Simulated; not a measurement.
# Charge state 0 of Hf_Sr in SrO (Fm-3m), part 2 of 2

One charge state (0) of a substitutional impurity in SrO (Fm-3m), run in a cell of 54 host atoms with 1 Sr taken out and 1 Hf put in.

Plane-wave PAW DFT, r2SCAN; relaxation and single points of a defect supercell.

So far: Starting point; Relaxing the atoms, r2SCAN.

## Step 3: Single point on the relaxed structure

Level of this step: plane-wave PAW DFT, r2SCAN; single point of a neutral defect supercell on the structure relaxed with r2SCAN; PAW set soft_1.

Defect states can disperse in a cell of this size, so the energy is taken again at a 2×2×2 shifted mesh, on the relaxed structure. This run also reports how far each state near the gap is spread, and the spin density at the nuclei.

The sampling is now a 2×2×2 shifted mesh.

Input file q0_M2.point/input.yaml:

```yaml
crystal:
  checkpoint: "../q0_M2.relax.run"
  host: checkpoint
basis:
  ecutwfc: 500
  xc_grid: 2
hamiltonian:
  xc: r2scan
  pseudopotentials: { kind: paw, paw: { folder: soft_1 } }
kpoints:
  mp_grid: { grid: [2, 2, 2], shift: [0.5, 0.5, 0.5] }
magnetization:
  spin_polarized: true
  initial_magnetization: 2
  spin_locking: { lock_magnetization: hard }
scf:
  occupations: { method: fermi_dirac, width: 0.01 }
  max_iter: 100
output:
  forces: true
  eigenvalues: true
  charged_corrections:
    epsilon: 3.86
    static_epsilon: 21.43
    defect_position: [0.5, 0.5, 0.5]
  eigenstates: { localisation: true }
  populations: true
  efg: {}
  band_densities: [{ bands: [v1, v1] }, { bands: [c1, c1] }]
  write_density: true
  write_potential: true
  volumetric_format: npy
  elf: true
checkpoint:
  read: "../q0_M2.relax.run"
  write: "../q0_M2.point.run"
  compress: false
  write_wavefunctions: false
  write_every: 100000
```

Started as:

```bash
$ dft run input.yaml --threads 4 --pin off --max-ram 15073MiB --backend cpu --events-out ev --progress --plain --runs-dir out
```

Numbers of over 12 decimals in the logs are rounded to 6 here.

The program printed:

```text
[...]
crystal.checkpoint: the structure is that of <dir>, a `relax` run, at its step 9: its result, under r2scan at a charge of 0 e; 54 atoms read, 0 with a starting moment; crystal.structure_sha256 for this input is
Sr, Hf: output.efg is read without spin–orbit coupling, which moves field gradients at and beside such atoms by some per cent and up to a factor of two; PAW files take it under magnetization.noncollinear and magnetization.spin_orbit
[...]
Crystal: 54 atoms, lattice volume = 927.516 Å³
Basis set: ecut = 500 eV, 23505 PW (Γ), exchange–correlation on 160×160×160 points (8 copies of the dense FFT grid, shifted against one another)
Bands: 279, of which v1, the nominal top of the filled ones, is band 224 counted from 1 (223 counted from 0)
Symmetry: 1 space group operations
[...]
k-points: 4 of 8 (time reversal used)
[...]
Stability of the state it starts from, as read at its close in the collinear treatment: not read, because the mixer in use, unlike msr1, does not test its closes by its own steps (another_mixer); its run was given moments
Starting moments: Σ|m| = 2 μB on 54 of 54 sites; this step starts from the density that it was given
[...]
SCF iter   1: F=—  HF=-123607.501796 eV  |F-HF|=—  |Δ(HF+E_count)|=         —  Δρ=8.80e-4 (↑8.80e-4 ↓2.55e-4)  dr2=1.59e-2  dr2_τ=1.03e-4  dr2_m=1.64e-3  M=2.000 μB ∫|m|=2.213 μB  β_m=1.20  ethr=3.47e-6  ⟨swp⟩=14.2  Hψ=20045  notcnv=0  defer=32
[...]
spin=Collinear: Kerker preconditioning applied to the charge; magnetization (m = ρ↑ − ρ↓) channel mixes plain (no charge-response kernel on spin).
SCF iter   2: F=—  HF=-123607.511362 eV  |F-HF|=—  |Δ(HF+E_count)|=   9.57e-3  Δρ=4.36e-4 (↑4.36e-4 ↓4.03e-4)  dr2=1.36e-2  dr2_τ=2.37e-5  dr2_m=3.99e-5  M=2.000 μB ∫|m|=2.186 μB  β_m=1.20  ethr=3.47e-6  ⟨swp⟩=3.0  Hψ=4465  notcnv=0  defer=385  κ⁻¹=1.0e0(r=1)
[...]
SCF iter  15: F=-123607.511425 eV  HF=-123607.511425 eV  |F-HF|=9.36e-9  |Δ(HF+E_count)|=   6.97e-8  Δρ=1.20e-6 (↑1.19e-6 ↓1.20e-6)  dr2=4.84e-8  dr2_τ=6.05e-10  dr2_m=2.77e-10  M=2.000 μB ∫|m|=2.171 μB  ethr=2.23e-11  ⟨swp⟩=20.2  Hψ=20608  notcnv=0
SCF 1 converged in 15 iterations: F = -123607.511425 eV  dr2 = 4.84e-8
[...]
this state was not tested for a lower state beside it, because the mixer in use, unlike msr1, does not test its closes by its own steps (another_mixer; see scf.mixing.algorithm and scf.lower_state_search)
SCF converged after 15 iterations
Magnetization: 2.0000 μB (225.0000 up, 223.0000 down)
Absolute magnetization: 2.1678 μB (∫|ρ↑−ρ↓|, with the PAW one-centre terms)
[...]
Per-site moments (μB) at R_I (Å): [(0.012811, 1.062319), (-0.0030596, 1.052774), (0.013495, 1.064939), [... 51 left out ...]
Free energy (F): -123607.511425 eV
[...]
Internal energy: -123607.505454 eV  (E = F + TS)
E sigma→0 (E₀):  -123607.508440 eV
Entropy (-TS):   -0.005970 eV (-0.111 meV/atom)
Fermi energy:    11.884341 (↑ 12.123976, ↓ 9.615241) eV
[...]
--- Forces (eV/Å), atoms counted from 1 ---
  atom   1  Sr    -0.01970157    -0.02101008    -0.01890370
  atom   2  O      0.00028424     0.00208303    -0.00016350
  [... 24 atoms left out ...]
  atom  27  Hf    -0.00284703     0.00049147     0.00365154
  [... 1 atom left out ...]
  atom  29  Sr     0.00164014     0.00283411     0.09521641
  atom  30  O      0.01646105     0.01583369     0.05458364
  [... 2 atoms left out ...]
  atom  33  Sr     0.00195599     0.09457203     0.00287300
  atom  34  O      0.01658593     0.05644263     0.01475597
  [... 1 atom left out ...]
  atom  36  O     -0.05430222    -0.01683725    -0.01620226
  [... 8 atoms left out ...]
  atom  45  Sr     0.09499794     0.00148686     0.00108537
  atom  46  O      0.05478392     0.01702392     0.01537136
  [... 1 atom left out ...]
  atom  48  O     -0.01594430    -0.05422330    -0.01681346
  [... 3 atoms left out ...]
  atom  52  O     -0.01497861    -0.01630801    -0.05578395
  [... 2 atoms left out ...]
  max |Σ_I F_I| component: 2.11e-3 eV/Å
--- PAW observables at the nuclei: V_zz in 10²¹ V/m², potentials from the cell's mean, atoms counted from 1 ---
  [... 52 lines on atoms farther from the defect left out ...]
  atom  27  Hf V_zz =    -0.420965   η = 0.1288   by run symmetry: allowed
            electrostatic potential = -14180.164666 V   contact ρ = 8672068.541185 e/Å³   contact ρ_s (e/Å³): all electrons +1.029512, valence +0.959511
  [... 2 lines on atoms farther from the defect left out ...]
  atom  29  Sr V_zz =    +4.959150   η = 0.1169   by run symmetry: allowed
[...]
atom  30  O  V_zz =    +2.033559   η = 0.0277   by run symmetry: allowed
[...]
atom  33  Sr V_zz =    +4.964632   η = 0.1186   by run symmetry: allowed
[...]
atom  34  O  V_zz =    +2.040971   η = 0.0274   by run symmetry: allowed
[...]
atom  36  O  V_zz =    +2.035284   η = 0.0272   by run symmetry: allowed
[...]
atom  45  Sr V_zz =    +4.955050   η = 0.1195   by run symmetry: allowed
[...]
atom  46  O  V_zz =    +2.037410   η = 0.0272   by run symmetry: allowed
[...]
atom  48  O  V_zz =    +2.037307   η = 0.0272   by run symmetry: allowed
[...]
atom  52  O  V_zz =    +2.041321   η = 0.0275   by run symmetry: allowed
[...]
--- Band table (eV; the first three rows and the last of 8) ---
[...]
[... further k-points left out ...]
--- Löwdin populations: 54 sites ---
  site symbol       q [e]    m [muB]
     0     Sr      8.3334     0.0045
     1      O      7.3592    -0.0051
  [... 24 atoms left out ...]
    26     Hf     24.7713     0.0949
  [... 1 atom left out ...]
    28     Sr      8.3291     0.0115
    29      O      7.1536     0.0005
  [... 2 atoms left out ...]
    32     Sr      8.3290     0.0115
    33      O      7.1540     0.0005
  [... 1 atom left out ...]
    35      O      7.1536     0.0005
  [... 8 atoms left out ...]
    44     Sr      8.3290     0.0115
    45      O      7.1538     0.0005
  [... 1 atom left out ...]
    47      O      7.1536     0.0005
  [... 3 atoms left out ...]
    51      O      7.1539     0.0005
  [... 2 atoms left out ...]
  spilling = 0.019910 (of n_electrons = 448.000000)
--- Band densities, each state counted as filled ---
  window                                       electrons  max residual (eV)  cut levels
  bands: [v1, v1]                    1.000000 + 1.000000             2.1e-4           2
  bands: [c1, c1]                    1.000000 + 1.000000             1.6e-4           2
```

The job ended after 3.6 min (4 threads of Intel Xeon 6975P-C (Granite Rapids), shared host; peak memory 6.8 GiB).

Under r2SCAN at a 2×2×2 shifted mesh the largest force component on this structure is 0.10 eV/Å.

From eigenstates.tsv, first k-point; energies on the run's zero. The participation number counts the atoms that a state is spread over, of 54; bands count from 0.

```tsv
spin	band	energy (eV)	occupation	participation	largest share on	share
down	217	7.489	1.00	16.3	O10	0.09
down	218	7.499	1.00	18.0	O28	0.09
down	219	7.505	1.00	13.9	O54	0.14
down	220	7.505	1.00	13.9	O28	0.14
down	221	7.589	1.00	18.3	O28	0.08
down	222	7.590	1.00	18.3	O28	0.08
down	223	11.850	0.00	45.0	Sr13	0.04
down	224	11.850	0.00	45.1	Sr17	0.04
down	225	11.940	0.00	45.1	Sr5	0.04
down	226	12.216	0.00	50.0	Sr41	0.03
down	227	12.357	0.00	47.9	Sr3	0.03
up	221	7.590	1.00	18.4	O28	0.08
up	222	7.590	1.00	18.4	O28	0.08
up	223	11.739	1.00	44.2	Sr13	0.04
up	224	11.739	1.00	44.3	Sr17	0.04
up	225	11.840	1.00	43.7	Sr5	0.04
up	226	12.105	0.86	49.6	Sr41	0.03
up	227	12.292	0.00	47.4	Sr3	0.03
up	228	12.319	0.00	46.3	Sr9	0.03
up	229	12.319	0.00	46.3	Sr21	0.04
up	230	12.706	0.00	46.6	Hf27	0.05
up	231	12.706	0.00	46.6	Hf27	0.05
```

Löwdin populations of the atoms near the centre, and their excess over far atoms of the same element, which can also hold differences between inequivalent host sites (the log counts sites from 0):

```tsv
atom	distance from the centre (Å)	electrons	excess
Hf27	0.00	24.771	-
O52	2.17	7.154	-0.214
O48	2.17	7.154	-0.215
O36	2.18	7.154	-0.215
O46	2.18	7.154	-0.215
O34	2.18	7.154	-0.214
O30	2.18	7.154	-0.215
Sr45	3.63	8.329	-0.004
```

The atoms' spheres hold 0.48 of the 2 μB, none over 0.03 μB.

Isotropic hyperfine couplings from the contact spin densities (Fermi contact term with core polarisation, no dipolar part), the largest:

```tsv
atom	isotope	distance from the centre (Å)	contact spin density (e/Å³)	A (MHz)
Hf27	177Hf	0.00	1.03	13.8
Sr39	87Sr	3.64	0.343	-4.9
Sr23	87Sr	3.64	0.343	-4.9
Sr15	87Sr	3.64	0.343	-4.9
Sr31	87Sr	3.64	0.343	-4.9
Sr43	87Sr	3.64	0.342	-4.9
Sr11	87Sr	3.64	0.342	-4.9
Sr41	87Sr	5.19	0.336	-4.8
Sr17	87Sr	5.19	0.335	-4.8
Sr13	87Sr	5.19	0.335	-4.8
```

Spin density in the ac plane at fractional y = 0.500, through the centre, with atoms of Sr and Hf within 0.45 Å of it.

Values in units of 1e-3 e/Å³, 13 rows by 16 columns, each cell a mean:
```
2.0 2.2 2.1 2.9 3.2 2.8 2.1 2.2 2.2 1.8 1.8 2.3 2.8 2.4 1.9 1.8
1.8 2.3 1.0 3.4 3.3 3.0 3.5 1.3 2.0 2.0 1.8 2.4 2.1 1.2 2.4 1.9
2.6 3.3 2.3 4.0 2.8 1.5 1.7 3.2 2.6 3.4 2.7 2.5 2.5 0.9 2.0 2.7
2.9 3.4 3.0 2.7 2.1 1.0 1.1 1.6 2.7 2.1 2.7 3.0 2.7 2.5 2.5 2.4
2.1 3.3 2.7 1.3 1.0 1.5 2.8 3.3 2.0 1.1 1.2 2.5 3.2 2.1 1.8 1.8
1.9 2.3 2.4 2.3 1.2 2.2 6.5 8.1 7.0 3.2 1.2 1.8 3.3 2.2 2.0 1.9
2.0 2.6 0.8 3.7 2.8 1.6 5.3 7.0 5.6 7.8 2.4 1.7 4.6 0.9 2.2 2.2
1.8 1.8 2.2 3.4 2.3 1.1 1.7 4.9 7.7 6.8 2.9 1.2 1.5 2.7 2.9 1.9
1.8 1.9 1.9 2.7 3.0 1.8 1.1 1.3 2.1 2.3 1.5 1.1 1.1 2.2 3.3 2.6
2.6 2.6 2.6 2.7 2.9 3.0 2.8 3.2 2.8 1.1 1.0 1.9 3.9 3.1 3.5 3.1
2.4 2.5 0.3 1.7 2.6 2.3 3.1 1.7 2.5 2.4 1.8 2.2 3.9 1.1 2.9 2.5
1.8 2.2 2.1 1.9 2.6 1.9 1.8 2.3 1.7 3.0 3.3 3.2 3.7 2.0 2.3 2.0
1.9 1.8 2.0 2.7 2.5 1.8 1.8 2.0 2.1 1.8 2.2 2.9 2.9 2.2 1.9 2.0
```
Columns run along a (10.9 Å), rows up along c (10.9 Å). Atoms in or near the plane, at fractional coordinates: Sr at (0.17, 0.17), Sr at (0.17, 0.50), Sr at (0.17, 0.83), Sr at (0.50, 0.17), Hf at (0.50, 0.50), Sr at (0.50, 0.83), Sr at (0.83, 0.17), Sr at (0.83, 0.50), Sr at (0.83, 0.83).

ELF in the ac plane at fractional y = 0.500, through the centre, with atoms of Sr and Hf within 0.45 Å of it. It is the smooth field of the valence electrons, not physical close to the nuclei.

Ten even steps from '_' (0.03) to '@' (0.85), each cell a mean:
```
____......______..________....______....______......______..__
__::**%%%%**::__....__..++%%%%##--____..____--##%%%%++..__....
__--%%@@%%@@%%==______..##@@@@%%@@**..______++@@@@%%@@%%::____
__..##@@==::##@@==______++@@**..++@@**______--@@%%::--%%%%::__
____::%%%%==**@@%%..____..##@@++==@@@@--______++@@##==##@@**__
______::##@@@@@@%%..__..__..++%%@@@@@@==________==%%@@@@@@**__
__....____--++++--____::--..__::==++==..____....__..==++++::__
______________________..::::..________________________________
____..::..______::::..____..______..::..______....________..__
__::**%%%%**::__..--::__..--==::....----..__--##%%##==..__....
__--%%@@%%%%@@==__....__::##@@@@**::......__++@@@@%%@@##::____
__..##@@==..**@@==______..**@@@@@@##::______::%%%%::--@@%%::__
____::%%%%++**@@%%..______::##@@@@@@==________==@@##==%%@@++__
______::##@@@@@@%%..__::::..::++####==....::..__==%%@@@@@@**__
__....____::++++--____..--::..__......__..----..__..==++++::__
__________________________..______......__....________________
____......______....______....____..----..____....______....__
__::**%%%%**::__....__..++%%%%##--__..::..__--##%%%%++..__....
__--%%@@%%%%%%==______..##@@%%%%@@**..______++@@@@%%@@%%::____
__..##@@==::##@@==______++@@**..==@@**..____--@@%%::--%%%%::__
____--%%%%==**@@%%..____..##@@**==%%@@--______++@@##==%%@@++__
______::##@@@@@@%%::______..++@@@@@@@@==________==%%@@@@@@**__
__....____--++++--____....____::==++==..____....__..==++++::__
______________________________________________________________
```
Columns run along a (10.9 Å), rows up along c (10.9 Å). Atoms in or near the plane, at fractional coordinates: Sr at (0.17, 0.17), Sr at (0.17, 0.50), Sr at (0.17, 0.83), Sr at (0.50, 0.17), Hf at (0.50, 0.50), Sr at (0.50, 0.83), Sr at (0.83, 0.17), Sr at (0.83, 0.50), Sr at (0.83, 0.83).

Valence density in the ac plane at fractional y = 0.500, through the centre, with atoms of Sr and Hf within 0.45 Å of it. It is the smooth field of the valence electrons, not physical close to the nuclei.

Values in e/Å³, 13 rows by 16 columns, each cell a mean:
```
 0  0  0  0  0  0  0  0  0  0  0  0  0  0  0  0
 0  1  2  1  0  0  1  2  2  0  0  0  2  2  1  0
 0  1  2  2  1  0  0  2  2  1  0  0  1  2  2  0
 0  0  0  1  0  0  0  0  1  0  0  0  0  0  1  0
 0  0  0  0  0  0  0  0  0  0  0  0  0  0  0  0
 0  1  2  1  0  0  1  6  3  0  0  0  2  1  0  0
 0  1  2  2  1  0  0 15 26  2  0  0  2  2  2  0
 0  0  1  1  0  0  0  1  3  1  0  0  0  1  1  0
 0  0  0  0  0  0  0  0  0  0  0  0  0  0  0  0
 0  1  1  0  0  0  0  1  1  0  0  0  1  1  0  0
 0  1  2  2  0  0  1  2  2  1  0  0  2  2  1  0
 0  0  1  2  1  0  0  1  2  1  0  0  1  2  2  0
 0  0  0  0  0  0  0  0  0  0  0  0  0  0  0  0
```
Columns run along a (10.9 Å), rows up along c (10.9 Å). Atoms in or near the plane, at fractional coordinates: Sr at (0.17, 0.17), Sr at (0.17, 0.50), Sr at (0.17, 0.83), Sr at (0.50, 0.17), Hf at (0.50, 0.50), Sr at (0.50, 0.83), Sr at (0.83, 0.17), Sr at (0.83, 0.50), Sr at (0.83, 0.83).

From the caveats of place-levels on the r2SCAN run of this state at a 2×2×2 shifted mesh, each cut to its opening words:

- charge 0 (2 μB): its alignment with the host at atomic sites is doubtful: the cell is too small to show whether the defect's potential has decayed: take a larger one
- charge 0 (2 μB): its moments are held at its close (magnetization.spin_locking), by a field of 0.240 eV a Bohr magneton, and its energy and levels are of the state that this [...]
- charge 0 (2 μB): flagged: stability check not made

## Step 4: Results

```json
{
 "charge": "0",
 "total moment": "2.00 μB, locked in the input",
 "energy over the lowest state of this charge, uncorrected": "0.29 eV",
 "energy gained in the first finished relaxation of this state as set up": "2.22 eV, from the randomly displaced start",
 "largest displacement from the ideal sites": "0.40 Å",
 "neighbours of Hf27": "O 2.18, O 2.18, O 2.18, O 2.18, O 2.18, O 2.18 Å",
 "move of Hf27 off its site": "0.00 Å",
 "states at the filling edge": "filled in part"
}
```

In words: At charge 0 the cell relaxes by 2.22 eV from its start (a figure that depends in part on that start) in its first finished relaxation; after the last one (r2SCAN) atoms stand up to 0.40 Å from the ideal sites. place-levels (r2SCAN) holds charge 0 at 0 μB (lowest) and 2 μB (0.29 eV over the lowest), and puts (+1/0) at 3.86 eV (with band filling) (no change of the lowest state) and (0/−1) at 3.80 eV (with band filling) (no change of the lowest state) above the valence top, with a gap of 3.80 eV. Another run of this charge, with another spin or start, lies 0.29 eV lower under r2SCAN at a 2×2×2 shifted mesh, so this is not the ground state. The energy fell by 2.221 eV from the randomly displaced start; against the sites as typed, O48 ends farthest off, by 0.40 Å, once the mean shift is taken out. Under r2SCAN at a 2×2×2 shifted mesh, some levels at the filling edge are filled in part, under a smearing of 0.01 eV. Under r2SCAN the spin or a carrier reads as spread out; as far as it is, those hyperfine couplings shrink as the cell grows and aren't those of a centre alone. What this leaves open: r2SCAN makes the gap too small and tends to spread out bound carriers; spin–orbit coupling, which can matter with heavy atoms, is left out.

[Logs are printed without paths, hosts, clocks, repeated set-up lines and the standing remarks that a program may print on its own settings, such as how far it seeks lower states.]

[Hosts, paths, dates, database ids (printed as entryN), source tags and the programs' standing remarks are cut or masked in the printed files.]

[A defect's name tells the site on which it was built; relaxed atoms can leave that site.]

[For some hosts the program warned that the k-mesh of the response run may be too coarse for force constants and the static dielectric constant; such warnings are not shown here.]
